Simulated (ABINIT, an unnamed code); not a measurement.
# Tb (P6_3/mmc): electron-phonon coupling, part 2 of 6

Wanted: the coupling constant λ of Tb (P6_3/mmc) at ambient pressure.

ABINIT 10.8.3; DFT PBE, scalar-relativistic, plane waves, PseudoDojo norm-conserving, 4f in core pseudopotentials.

So far. Step 3 (Relaxing the cell and atoms): The volume changes by +0.8 % in this run and stands +0.8 % from the first cell. Step 4 (Ground state): The cell stands at -0.62 GPa: the relaxation ran with a smoothed and higher cutoff, and the difference is a stress of the finite basis. The relaxed cell has a = 3.619, c = 5.682 Å (conventional setting).

## Step 5: Linear response at Γ

At q = 0 one unit cell holds all displacements. The response is solved for single atoms along the cell's directions, and symmetry skips those that follow from others. The crystal is treated as a metal, which screens a static field, so no field response is asked.

Contents of dfpt_gamma.abi:

```

# common to the responses
getwfk_filepath "gso_WFK"
kptopt 2
nqpt 1
qpt 0.0 0.0 0.0
asr 0
chneut 0

# displacements
rfphon 1
rfatpol 1 2
rfdir 1 1 1
tolvrs 1.0d-10
prtwf 0
prtpot 1

# basis, mesh and filling
ecut 21.0
ngkpt 12 12 6
nshiftk 1
shiftk 0.0 0.0 0.0
istwfk *1
occopt 7
tsmear 0.01
nband 18
nstep 100
diemac 1000000.0
prtebands 0
prtgsr 0

# cell and atoms
acell 3*1.0 Angstrom
rprim 
    3.618957994 0.0 0.0
    -1.809478997 3.134109558 0.0
    0.0 0.0 5.682467122
ntypat 1
znucl 65
natom 2
typat 1 1
xred 
    1/3 2/3 0.25
    2/3 1/3 0.75
pp_dirpath "./pseudo"
pseudos "Tb.upf"
```

On the command line:

```
OMP_NUM_THREADS=1 mpirun -n 16 abinit dfpt_gamma.abi > dfpt_gamma.log
```

Numbers of over 12 decimals in the logs are rounded to 6 here.

dfpt_gamma.abo, the main output file:

```text
[banners, grids, parts of the stress and lines that vanish by symmetry left out]
- input  file    -> dfpt_gamma.abi
- output file    -> dfpt_gamma.abo
- root for input  files -> dfpt_gammai
- root for output files -> dfpt_gammao

 Symmetries : space group P6_3/m m c (#194); Bravais hP (primitive hexag.)
================================================================================
 Values of the parameters that define the memory need of the present run (RF).
     intxc =       0      iscf =       7    lmnmax =       7     lnmax =       7
     mgfft =      48  mpssoang =       4    mqgrid =    3001     natom =       2
  nloc_mem =       1    nspden =       1   nspinor =       1    nsppol =       1
      nsym =      24    n1xccc =    2501    ntypat =       1    occopt =       7
   xclevel =       2
-    mband =          18        mffmem =           1         mkmem =          28
-   mkqmem =          28        mk1mem =          28           mpw =        2031
      nfft =       43200          nkpt =         436
- my_mband =          18
================================================================================
================================================================================

--------------------------------------------------------------------------------
------------- Echo of variables that govern the present computation ------------
--------------------------------------------------------------------------------
-
- outvars: echo of selected default values
-   iomode0 =  0 , fftalg0 =312 , wfoptalg0 =  0
-
- outvars: echo of global parameters not present in the input file
-  max_nthreads =    1
-
 -outvars: echo values of preprocessed input variables
 [... echo left out ...]
================================================================================

 chkinp: Checking input parameters for consistency.

[...]
== DATASET  1 ==================================================================
-   mpi_nproc: 16, omp_nthreads: 1 (-1 if OMP is not activated)

--- !DatasetInfo
iteration_state: {dtset: 1, }
dimensions: {natom: 2, nkpt: 436, mband: 18, nsppol: 1, nspinor: 1, nspden: 1, mpw: 2031, }
cutoff_energies: {ecut:  21.0, pawecutdg:  -1.0, }
electrons: {nelect:   2.20000000E+01, charge:   0.00000000E+00, occopt:   7.00000000E+00, tsmear:   1.00000000E-02, }
meta: {optdriver: 1, rfphon: 1, }
...

 mkfilename: getwfk from: gso_WFK

 Real(R)+Recip(G) space primitive vectors, cartesian coordinates (Bohr,Bohr^-1):
 R(1)=  6.8388395  0.0000000  0.0000000  G(1)=  0.1462236  0.0844223  0.0000000
 R(2)= -3.4194197  5.9226087  0.0000000  G(2)=  0.0000000  0.1688445  0.0000000
 R(3)=  0.0000000  0.0000000 10.7383066  G(3)=  0.0000000  0.0000000  0.0931246
 Unit cell volume ucvol=  4.3494190E+02 bohr^3
 Angles (23,13,12)=  9.00000000E+01  9.00000000E+01  1.20000000E+02 degrees
 setup1 : take into account q-point for computing boxcut.

 getcut: wavevector=  0.0000  0.0000  0.0000  ngfft=  30  30  48
         ecut(hartree)=     21.000   => boxcut(ratio)=   2.12807

--- Pseudopotential description ------------------------------------------------
- pspini: atom type   1  psp file is ./pseudo/Tb.upf

   1.26817954E+03                                ecore*ucvol(ha*bohr**3)
--------------------------------------------------------------------------------

 ==>  initialize data related to q vector <==

 The list of irreducible perturbations for this q vector is:
    1)    idir= 1    ipert=   1
    2)    idir= 3    ipert=   1

[...]
The perturbation idir=   2  ipert=   1 is
 symmetric of a previously calculated perturbation.
 So, its SCF calculation is not needed.

 The perturbation idir=   1  ipert=   2 is
 symmetric of a previously calculated perturbation.
 So, its SCF calculation is not needed.

 The perturbation idir=   2  ipert=   2 is
 symmetric of a previously calculated perturbation.
 So, its SCF calculation is not needed.

 The perturbation idir=   3  ipert=   2 is
 symmetric of a previously calculated perturbation.
 So, its SCF calculation is not needed.

--------------------------------------------------------------------------------
 Perturbation wavevector (in red.coord.)   0.000000  0.000000  0.000000
 Perturbation : displacement of atom   1   along direction   1
 Found     2 symmetries that leave the perturbation invariant.

[...]
dfpt_looppert : total number of electrons, from k and k+q
  fully or partially occupied states are    2.200000E+01 and    2.200000E+01.
 Initialisation of the first-order wave-functions :
  ireadwf=   0

--- !BeginCycle
iteration_state: {dtset: 1, }
solver: {iscf: 7, nstep: 100, nline: 4, wfoptalg: 0, }
tolerances: {tolvrs: 1.00E-10, }
...

     iter   2DEtotal(Ha)        deltaE(Ha) residm    vres2
-ETOT  1  0.850382     -9.838E+02 1.286E+00 5.896E+01
 ETOT  2  0.533490     -3.169E-01 2.189E-01 5.389E+00
 ETOT  3  0.529569     -3.921E-03 1.261E-02 1.890E-01
 ETOT  4  0.529435     -1.338E-04 4.740E-03 2.771E-03
 ETOT  5  0.529434     -5.265E-07 2.218E-03 1.320E-03
[...]
At SCF step    9       vres2   =  8.93E-11 < tolvrs=  1.00E-10 =>converged.
[...]
Mean square residual over all n,k,spin=   27.963E-09; max=  13.078E-05

 Thirteen components of 2nd-order total energy (hartree) are
 1,2,3: 0th-order hamiltonian combined with 1st-order wavefunctions
     kin0=   6.83137299E+02 eigvalue=   1.29200390E+02  local=  -4.05424119E+02
 4,5,6: 1st-order hamiltonian combined with 1st and 0th-order wfs
 loc psp =  -1.33400623E+03  Hartree=   3.19201219E+02     xc=  -8.70487354E+01
 note that "loc psp" includes a xc core correction that could be resolved
 7,8,9: eventually, occupation + non-local contributions
    edocc=   1.36299051E+02     enl0=   2.08750637E+02   enl1=  -6.34225252E+02
 1-9 gives the relaxation energy (to be shifted if some occ is /=2.0)
   erelax=  -9.84115744E+02
 10,11,12 Non-relaxation  contributions : frozen-wavefunctions and Ewald
 fr.local=   6.44784431E+02 fr.nonlo=   3.17022261E+02  Ewald=   8.94990186E+00
 13,14 Frozen wf xc core corrections (1) and (2)
 frxc 1  =  -1.42698094E+02  frxc 2 =   1.56586678E+02
 Resulting in :
 2DEtotal=    0.5294341150E+00 Ha. Also 2DEtotal=    0.144066361946E+02 eV
    (2DErelax=   -9.8411574382E+02 Ha. 2DEnonrelax=    9.8464517794E+02 Ha)
    (  non-var. 2DEtotal :    5.2943582933E-01 Ha)

[...]
Perturbation wavevector (in red.coord.)   0.000000  0.000000  0.000000
 Perturbation : displacement of atom   1   along direction   3
 Found     6 symmetries that leave the perturbation invariant.

--------------------------------------------------------------------------------

--------------------------------------------------------------------------------

 dfpt_looppert : total number of electrons, from k and k+q
  fully or partially occupied states are    2.200000E+01 and    2.200000E+01.
 Initialisation of the first-order wave-functions :
  ireadwf=   0

--- !BeginCycle
iteration_state: {dtset: 1, }
solver: {iscf: 7, nstep: 100, nline: 4, wfoptalg: 0, }
tolerances: {tolvrs: 1.00E-10, }
...

     iter   2DEtotal(Ha)        deltaE(Ha) residm    vres2
-ETOT  1   22.542439339642     -2.716E+03 3.140E+00 7.081E+04
[...]
ETOT 10   3.741316     -6.185E-11 1.627E-08 1.275E-10
 ETOT 11   3.741316      1.637E-11 4.375E-09 1.576E-11

 At SCF step   11       vres2   =  1.58E-11 < tolvrs=  1.00E-10 =>converged.
[...]
Mean square residual over all n,k,spin=   68.718E-13; max=  43.746E-10

 Thirteen components of 2nd-order total energy (hartree) are
 1,2,3: 0th-order hamiltonian combined with 1st-order wavefunctions
     kin0=   1.70632018E+03 eigvalue=   3.16891195E+02  local=  -1.00953110E+03
 4,5,6: 1st-order hamiltonian combined with 1st and 0th-order wfs
 loc psp =  -3.92097980E+03  Hartree=   1.10653723E+03     xc=  -2.17572778E+02
 note that "loc psp" includes a xc core correction that could be resolved
 7,8,9: eventually, occupation + non-local contributions
    edocc=   3.23715146E+02     enl0=   5.08209241E+02   enl1=  -1.54815841E+03
 1-9 gives the relaxation energy (to be shifted if some occ is /=2.0)
   erelax=  -2.73456911E+03
 10,11,12 Non-relaxation  contributions : frozen-wavefunctions and Ewald
 fr.local=   1.56955522E+03 fr.nonlo=   7.75403201E+02  Ewald=   3.58989002E+02
 13,14 Frozen wf xc core corrections (1) and (2)
 frxc 1  =  -3.52000952E+02  frxc 2 =   3.86363958E+02
 Resulting in :
 2DEtotal=    0.3741316300E+01 Ha. Also 2DEtotal=    0.101806402916E+03 eV
    (2DErelax=   -2.7345691093E+03 Ha. 2DEnonrelax=    2.7383104256E+03 Ha)
    (  non-var. 2DEtotal :    3.7413180665E+00 Ha)

[...]
---- first-order wavefunction calculations are completed ----

 ==> Compute Derivative Database <==

 [... matrices left out ...]
  Phonon wavevector (reduced coordinates) :  0.00000  0.00000  0.00000
 Phonon energies in Hartree :
   1.048795E-05  1.332283E-05  1.332283E-05  2.792611E-04  2.792611E-04
   4.731602E-04
 Phonon frequencies in cm-1    :
-  2.301839E+00  2.924023E+00  2.924023E+00  6.129072E+01  6.129072E+01
-  1.038467E+02

== END DATASET(S) ==============================================================
================================================================================

 -outvars: echo values of variables after computation
            acell      1.8897261259E+00  1.8897261259E+00  1.8897261259E+00 Bohr
           etotal      3.7413163003E+00
            fcart      0.0000000000E+00  0.0000000000E+00  0.0000000000E+00
           strten      0.0000000000E+00  0.0000000000E+00  0.0000000000E+00
================================================================================
```

Numbers from this step:

```yaml
largest_acoustic_frequency_at_the_zone_centre_before_the_sum_rule: 2.92 cm⁻¹
highest_optical_zone_centre_mode_no_lo_to_term: 103.8 cm⁻¹
lowest_optical_zone_centre_mode: 61.29 cm⁻¹
```

The acoustic modes at Γ come out as far as 2.9 cm⁻¹ from zero, where they should vanish, a small numerical error.

## Step 6: Linear response on the mesh

Linear response treats each wavevector of the 3×3×2 mesh in the unit cell; the first-order potentials are kept for the electron-phonon matrix elements.

Contents of dfpt_q.abi:

```
ndtset 5

# wavevectors
qpt1 0.3333333333 0.0 0.0
qpt2 0.3333333333 0.3333333333 0.0
qpt3 0.0 0.0 0.5
qpt4 0.3333333333 0.0 0.5
qpt5 0.3333333333 0.3333333333 0.5

# displacements
getwfk_filepath "gso_WFK"
getwfq_filepath "gso_WFK"
kptopt 3
nqpt 1
rfphon 1
rfatpol 1 2
rfdir 1 1 1
tolvrs 1.0d-10
prtwf 0
prtpot 1

# basis, mesh and filling
ecut 21.0
ngkpt 12 12 6
nshiftk 1
shiftk 0.0 0.0 0.0
istwfk *1
occopt 7
tsmear 0.01
nband 18
nstep 100
diemac 1000000.0
prtebands 0
prtgsr 0

# cell and atoms
acell 3*1.0 Angstrom
rprim 
    3.618957994 0.0 0.0
    -1.809478997 3.134109558 0.0
    0.0 0.0 5.682467122
ntypat 1
znucl 65
natom 2
typat 1 1
xred 
    1/3 2/3 0.25
    2/3 1/3 0.75
pp_dirpath "./pseudo"
pseudos "Tb.upf"
```

On the command line:

```
OMP_NUM_THREADS=1 mpirun -n 16 abinit dfpt_q.abi > dfpt_q.log
```

dfpt_q.abo, the main output file:

```text
[banners, grids, parts of the stress and lines that vanish by symmetry left out]
- input  file    -> dfpt_q.abi
- output file    -> dfpt_q.abo
- root for input  files -> dfpt_qi
[...]
DATASET    1 : space group P6_3/m m c (#194); Bravais hP (primitive hexag.)
[...]
nfft =       43200          nkpt =         864
[...]
DATASET    2 : space group P6_3/m m c (#194); Bravais hP (primitive hexag.)
[...]
nfft =       43200          nkpt =         864
[...]
DATASET    3 : space group P6_3/m m c (#194); Bravais hP (primitive hexag.)
[...]
nfft =       43200          nkpt =         864
[...]
DATASET    4 : space group P6_3/m m c (#194); Bravais hP (primitive hexag.)
[...]
nfft =       43200          nkpt =         864
[...]
DATASET    5 : space group P6_3/m m c (#194); Bravais hP (primitive hexag.)
[...]
nfft =       43200          nkpt =         864
[...]
== DATASET  1 ==================================================================
[...]
cutoff_energies: {ecut:  21.0, pawecutdg:  -1.0, }
[...]
Perturbation : displacement of atom   1   along direction   1
[...]
-ETOT  1   27.071772335962     -1.112E+03 1.707E+00 2.409E+05
 ETOT  2   42.740306661496      1.567E+01 2.286E+00 3.981E+05
 ETOT  3   2.061290     -4.068E+01 2.719E-01 8.605E+02
 ETOT  4   1.959332     -1.020E-01 7.519E-02 9.577E+00
 ETOT  5   1.956256     -3.076E-03 4.967E-02 5.725E-01
[...]
At SCF step   13       vres2   =  6.78E-12 < tolvrs=  1.00E-10 =>converged.
[...]
Perturbation : displacement of atom   1   along direction   2
[...]
-ETOT  1   1.687471     -1.002E+03 1.625E+00 5.150E+01
[...]
At SCF step   10       vres2   =  3.33E-11 < tolvrs=  1.00E-10 =>converged.
[...]
Perturbation : displacement of atom   1   along direction   3
[...]
-ETOT  1   8.910951     -2.595E+03 3.288E+00 1.052E+04
[...]
At SCF step   11       vres2   =  9.93E-11 < tolvrs=  1.00E-10 =>converged.
[...]
Phonon wavevector (reduced coordinates) :  0.33333  0.00000  0.00000
 Phonon energies in Hartree :
[...]
Phonon frequencies in cm-1    :
-  4.828432E+01  5.148542E+01  8.362529E+01  8.591296E+01  9.115899E+01
-  1.020791E+02
[...]
== DATASET  2 ==================================================================
[...]
cutoff_energies: {ecut:  21.0, pawecutdg:  -1.0, }
[...]
Perturbation : displacement of atom   1   along direction   1
[...]
-ETOT  1   6.871509     -1.098E+03 1.391E+00 1.566E+04
[...]
At SCF step   11       vres2   =  1.67E-11 < tolvrs=  1.00E-10 =>converged.
[...]
Perturbation : displacement of atom   1   along direction   3
[...]
-ETOT  1   5.710130     -2.542E+03 4.174E+00 1.560E+03
[...]
Phonon wavevector (reduced coordinates) :  0.33333  0.33333  0.00000
 Phonon energies in Hartree :
[...]
Phonon frequencies in cm-1    :
-  7.600768E+01  7.600768E+01  7.681632E+01  7.681633E+01  9.231442E+01
-  1.010047E+02
[...]
== DATASET  3 ==================================================================
[...]
cutoff_energies: {ecut:  21.0, pawecutdg:  -1.0, }
[...]
Perturbation : displacement of atom   1   along direction   1
[...]
-ETOT  1  0.902552     -9.836E+02 1.232E+00 6.948E+01
[...]
Perturbation : displacement of atom   1   along direction   3
[...]
-ETOT  1   286.53001214958     -2.856E+03 3.195E+00 4.094E+06
[...]
Phonon wavevector (reduced coordinates) :  0.00000  0.00000  0.50000
 Phonon energies in Hartree :
[...]
Phonon frequencies in cm-1    :
-  4.520468E+01  4.520468E+01  4.520468E+01  4.520468E+01  8.154312E+01
-  8.154312E+01
[...]
== DATASET  4 ==================================================================
[...]
cutoff_energies: {ecut:  21.0, pawecutdg:  -1.0, }
[...]
Perturbation : displacement of atom   1   along direction   1
[...]
-ETOT  1   17.863323336448     -1.099E+03 1.407E+00 9.247E+04
[...]
Perturbation : displacement of atom   1   along direction   2
[...]
-ETOT  1   1.603919     -1.002E+03 1.226E+00 4.771E+01
[...]
Perturbation : displacement of atom   1   along direction   3
[...]
-ETOT  1   50.004225203208     -2.626E+03 3.970E+00 2.632E+05
[...]
Phonon wavevector (reduced coordinates) :  0.33333  0.00000  0.50000
 Phonon energies in Hartree :
[...]
Phonon frequencies in cm-1    :
-  6.444282E+01  6.444333E+01  6.759909E+01  6.759909E+01  9.902571E+01
-  9.902605E+01
[...]
== DATASET  5 ==================================================================
[...]
cutoff_energies: {ecut:  21.0, pawecutdg:  -1.0, }
[...]
Perturbation : displacement of atom   1   along direction   1
[...]
-ETOT  1   4.897366     -1.096E+03 1.644E+00 7.324E+03
[...]
At SCF step   10       vres2   =  6.45E-11 < tolvrs=  1.00E-10 =>converged.
[...]
Perturbation : displacement of atom   1   along direction   3
[...]
-ETOT  1   10.407839706192     -2.559E+03 3.233E+00 1.450E+04
[...]
ETOT  9   4.404817     -3.392E-10 6.926E+00 5.632E-09
 ETOT 10   4.404817      2.547E-11 1.367E+00 7.063E-11
 At SCF step   10       vres2   =  7.06E-11 < tolvrs=  1.00E-10 =>converged.
[...]
Phonon wavevector (reduced coordinates) :  0.33333  0.33333  0.50000
 Phonon energies in Hartree :
[...]
Phonon frequencies in cm-1    :
-  4.611683E+01  4.611683E+01  9.583316E+01  9.583316E+01  1.001482E+02
-  1.001482E+02
[...]
strten3     0.0000000000E+00  0.0000000000E+00  0.0000000000E+00
           
================================================================================
```

Numbers from this step:

- lowest mode on the q mesh (acoustic ones at the zone centre apart): 45.2 cm⁻¹

Frequencies (cm⁻¹) before the sum rule at the irreducible wavevectors but Γ, which is solved apart; negative means imaginary. Frequencies by wavevector:

```csv
q (fractions),star,mode 1,mode 2,mode 3,mode 4,mode 5,mode 6
0.3333 0 0,6,48.28,51.49,83.63,85.91,91.16,102.1
0.3333 0.3333 0,2,76.01,76.01,76.82,76.82,92.31,101
0 0 0.5,1,45.2,45.2,45.2,45.2,81.54,81.54
0.3333 0 0.5,6,64.44,64.44,67.6,67.6,99.03,99.03
0.3333 0.3333 0.5,2,46.12,46.12,95.83,95.83,100.2,100.2
```

(Part 2 of 6 ends here.)

[Host names and launcher messages were left out of these logs when they were recorded.]

[Logs are printed without paths, hosts, clocks, repeated set-up lines and the standing remarks that a program may print on its own settings, such as how far it seeks lower states.]

[Hosts, paths, dates, database ids (printed as entryN), source tags and the programs' standing remarks are cut or masked in the printed files.]
